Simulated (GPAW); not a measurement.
### A 8-layer slab of Sr(100): simulated STM images

The cell holds 8 atoms: 8 Sr. Cell: a = 4.299 Å, b = 4.299 Å, c = 35.280 Å, α = 90.0°, β = 90.0°, γ = 90.0°. Vacuum lies along c.

```xyz
8
Lattice="4.2992 0.0000 0.0000 0.0000 4.2992 0.0000 0.0000 0.0000 35.2800" Properties=species:S:1:pos:R:3
Sr    2.1496    2.1496    7.0000
Sr    0.0000    0.0000   10.0400
Sr    2.1496    2.1496   13.0800
Sr    0.0000    0.0000   16.1200
Sr    2.1496    2.1496   19.1585
Sr    0.0000    0.0000   22.2011
Sr    2.1496    2.1496   25.2671
Sr    0.0000    0.0000   28.2455
```

```
method                              : GPAW, PAW setups; slab in vacuum (and 1 further level or step)
program                             : GPAW 26.7.0
settings of one run                 : mode pw, cutoff 400 eV, PBE, k mesh (7, 7), fermi-dirac smearing, smearing width 0.1 eV, nbands 160, dipole on, probe 4.8 Å, height 4 Å, STM (-1, 1) V
cost                                : 2 runs, 14 min in all on 1 thread of AMD EPYC 7R13 (Zen 3), shared host (the runs of this entry)
notes                               : The images are of Tersoff-Hamann type: an s-wave tip, no tip-sample forces, heights closer than in a microscope. The in-plane lattice was kept as typed, which isn’t the functional’s own and leaves some strain; spin-orbit coupling and temperature are left out.
work function, upper and lower face : 2.540 and 2.549 eV
dipole along the normal             : 8.4e-4 e Å
corrugation at -1 V                 : 0.100 Å
corrugation at 1 V                  : 0.0132 Å
```

The corrugation at constant current is largest at -1 V, where the tip height varies by 0.10 Å over the cell. Negative sample bias images filled states, positive bias empty ones. The measured value for polycrystalline Sr, which weights the faces of low work function, is 2.59 eV (as compiled in "Anisotropic work function of elemental crystals", 2019, arxiv:1902.07811); the relaxed upper face lies 0.050 eV under it with PBE. Measured work functions scatter by a tenth of an eV or more between methods.

[Logs are printed without paths, hosts, clocks, repeated set-up lines and the standing remarks that a program may print on its own settings, such as how far it seeks lower states.]

[Hosts, paths, dates, database ids (printed as entryN), source tags and the programs' standing remarks are cut or masked in the printed files.]
